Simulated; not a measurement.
Computed results, one entry a study.

HgSe (F-43m): the cell at rest. Symmetry: F-43m, No. 216, cubic system. Conventional cell: a = 6.133 Å, b = 6.133 Å, c = 6.133 Å, α = 90.00°, β = 90.00°, γ = 90.00°. Hg has 4 Se at 2.66 Å nearest. Nearest to Se lie 4 Hg at 2.66 Å. Farther neighbours and most contacts between anions are not listed. The calculation used DFT PBEsol, scalar-relativistic, plane waves, PAW; PAW set soft_1, with cutoff 420 eV, 12×12×12 k-mesh, Methfessel-Paxton occupations, smearing width 0.2 eV, PAW set soft 1 in one of its runs. The space group after relaxation (within 0.01 Å) is F-43m, the lattice constant a is 6.133 Å and the lattice constant b is 6.133 Å. The lattice constant c is 6.133 Å and the volume per atom is 28.8 Å³. It took 3 runs, 21 s in all on 4 threads of Arm Neoverse V1, shared host (the runs of this entry). The forces vanish by symmetry and the pressure is 0.000 GPa, within the tolerances set. The cell now holds 28.83 Å³/atom. The relaxation keeps the symmetry of its start, so it says nothing on stability against lower symmetry. Spin-orbit coupling is left out, which can matter for the heavy elements here. The PAW files were made for PBE and serve the other functionals too.

```xyz
2
Lattice="0.0000 3.0663 3.0663 3.0663 0.0000 3.0663 3.0663 3.0663 0.0000" Properties=species:S:1:pos:R:3 pbc="T T T"
Hg    0.0000    0.0000    0.0000
Se    1.5332    1.5332    1.5332
```

[Logs are printed without paths, hosts, clocks, repeated set-up lines and the standing remarks that a program may print on its own settings, such as how far it seeks lower states.]

[Hosts, paths, dates, database ids (printed as entryN), source tags and the programs' standing remarks are cut or masked in the printed files.]
